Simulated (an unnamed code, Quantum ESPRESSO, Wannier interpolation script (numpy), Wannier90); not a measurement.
# Do two codes agree on the Hall response of CoO?, part 2 of 2

The same cell of CoO goes through two programs. Which numbers are robust?

unnamed code, and Quantum ESPRESSO with Wannier90; PBE, plane waves, spinors with spin–orbit coupling; Wannier interpolation.

So far. Step 4 (Sums over the zone): On the meshes from coarse to fine the spin Hall component z:xy at 200 K reads -476, -477 and -476 (hbar/e) S/cm. The last step changes it by under 1 %, so at the Fermi energy the sum has settled for this model. Step 5 (Self-consistent run, Quantum ESPRESSO): The run ends ferromagnetic, in the typed pattern.

### Step 9. Sums over the zone

The same sums are made on Wannier90's model.

A script takes Wannier90's subspace and gauge as they are, with no iterations of its own, and reads the exact spin matrices. Pairs of states closer than 0.02 eV are damped in the spin and orbital sums (the key broadening serves the optics alone). Meshes are rounded to multiples of the Wannier mesh, and the results are averaged over the point group, which imposes its zeros and equalities. Vectors are given as (σ_yz, σ_zx, σ_xy). The axis is that of the majority spin, which the programs print as a positive magnetization (up less down electrons); the magnetic moment of electrons points against their spin, so papers that count along it give the other sign.

File berry.in:

```
seed = w
model = wannier90
reduce_mesh = true
fermi_energy = 14.13773
temperature = 200
threads = 2
electrons = 15
moments = 0.000 -0.000 2.522  0.000 -0.000 0.342
meshes = 30 30 30  66 66 66  102 102 102
outer_window = -6.28 35.36
frozen_window = -6.28 15.47
broadening = 0.05
plane = -0.0 -0.5 -0.5  0 1 0  0 0 1
plane_points = 61
node_window = 0.2
node_mesh = 14
```

The run is started by

```
> python berry.py berry.in
```

The job ended after 70 s (2 threads of Arm Neoverse V2, shared host; peak memory 0.36 GiB; 2.2 min of CPU time).

The model follows the run's bands within 1.33 eV of the Fermi energy to 7.5 meV r.m.s. and 53 meV at worst, inside the 50 and 400 meV that were set as limits.

On the meshes from coarse to fine the Hall conductivity along the spin axis at 200 K reads -946, -947 and -945 S/cm. The last step changes it by under 1 %, so at the Fermi energy the sum has settled for this model.

On the meshes from coarse to fine the spin Hall component z:xy at 200 K reads -474, -474 and -474 (hbar/e) S/cm. The last step changes it by under 1 %, so at the Fermi energy the sum has settled for this model.

### Step 10. The two chains compared

Potentials: norm-conserving in the unnamed code, norm-conserving in Quantum ESPRESSO (the same PseudoDojo files). Cutoffs 1040 and 1115.7 eV, self-consistent meshes 8×8×8 and 8×8×8, smearing 0.05 and 0.05 eV.

```
                                              quantity   unnamed  Quantum ESPRESSO
          Hall conductivity along the spin axis (S/cm)      -945              -945
     Nernst conductivity along the spin axis (A/(m K))      1.91              1.97
                spin Hall conductivity ((hbar/e) S/cm)      -476              -474
miss along the path near the Fermi energy, r.m.s. (eV)  0.005328            0.0075
```

The runs together. Anomalous Hall conductivity against shift of the Fermi energy, zero at the neutral filling:

```
shift of the Fermi energy (eV)  unnamed (S/cm)  Quantum ESPRESSO (S/cm)
                         -1.50           -3.4                      1.8
                         -1.35            7.7                     10.9
                         -1.20           -4.7                     -7.8
                         -1.05           68.4                     67.6
                         -0.95           58.1                     57.9
                         -0.80          -44.9                    -38.2
                         -0.65          -61.8                    -58.1
                         -0.50            0.7                      4.2
                         -0.35            170                      160
                         -0.20          -76.2                    -75.7
                         -0.05           -615                     -610
                          0.00           -946                     -946
                          0.05           -954                     -957
                          0.20          -55.9                    -53.4
                          0.35           22.3                     24.6
                          0.50           32.4                     35.8
                          0.65           43.5                     45.7
                          0.80           55.6                     62.3
                          0.95           71.3                     71.9
                          1.05            211                      224
                          1.20           54.5                     60.4
                          1.35           32.7                       34
                          1.50            7.2                        8
```

### Step 11. By hand

The volume an atom is 9.68 Å³, and its cube root, d = 2.13 Å, serves as a length scale. One conductance quantum over that length gives (e²/h)/d = 3.874×10⁻⁵ S / 2.13×10⁻⁸ cm = 1819 S/cm. The computed -945 S/cm is -0.52 of that. For a sample with a resistivity of 50 μΩ cm (σ = 2×10⁴ S/cm, a value assumed for the example) the Hall angle would be -945/20000 = -4.7 %.

### Step 12. Summary of results

```json
{"Hall conductivity along the spin axis, the unnamed code": "-945 S/cm", "Hall conductivity along the spin axis, Quantum ESPRESSO": "-945 S/cm", "spin Hall conductivity, the unnamed code": "-476 (hbar/e) S/cm", "spin Hall conductivity, Quantum ESPRESSO": "-474 (hbar/e) S/cm"}
```

The Hall conductivities, -945 and -945, differ by 0 % of the larger. The spin Hall conductivities, -476 and -474, differ by 0.42 % of the larger. A shift of the Fermi energy by ±0.1 eV moves the largest component of the unnamed-code model between -954 and -402 S/cm, so doping, disorder or another functional can change it much. Leaving out the off-diagonal position elements (the tight-binding limit) moves the Hall vector by 0.39 %. The Nernst value follows the slope of the Hall curve: the Mott formula on that slope gives 1.7 A/(m K) against 1.9 from the full integral. Over the scan the two curves (xy) lie furthest apart at a shift of 1.30 eV (60.4 against 43.2), which is 1.8 % of the larger curve's peak; it is a single point of the scan and may be an artefact of the mesh. Both models are summed by one script on like meshes, so this tests the states and the Wannier functions, not the sum. The spin operators differ too: projected for the unnamed code, exact for Quantum ESPRESSO. postw90, at 0 K, on coarse meshes and at the typed Fermi energy, gives a Hall vector of (0, 0, -1006) S/cm on 24×24×24 and a spin Hall component z:xy of -504 on 24×24×24; sums at 0 K on such meshes scatter, so these are rough checks. The self-consistent runs give net moments of 2.97 and 2.97 μB a cell. In the results only the spin Hall component with the spin along the moments is given; where spin–orbit splittings are small, it also hangs on the damping of close pairs (0.02 eV here). Only the intrinsic part is computed; wherever there are carriers, scattering adds side-jump and skew parts of either sign. The typed magnetic state was kept; it was not shown to be the lowest, and a real sample may order otherwise. Without a Hubbard U, semilocal functionals describe the d shells of such compounds poorly.

[Logs and program files are shortened in this print: banners, set-up blocks, solver, clock and traceback lines can be left out without a mark of their own.]

[Logs are printed without paths, hosts, clocks, repeated set-up lines and the standing remarks that a program may print on its own settings, such as how far it seeks lower states.]

[Hosts, paths, dates, database ids (printed as entryN), source tags and the programs' standing remarks are cut or masked in the printed files.]

[Where a cell is said to come from a database of computed structures, the database is the Materials Project.]

[Lattice constants of own cells that a recipe calls measured were typed without a cited source.]

[This study's Quantum ESPRESSO runs used version 7.5.]
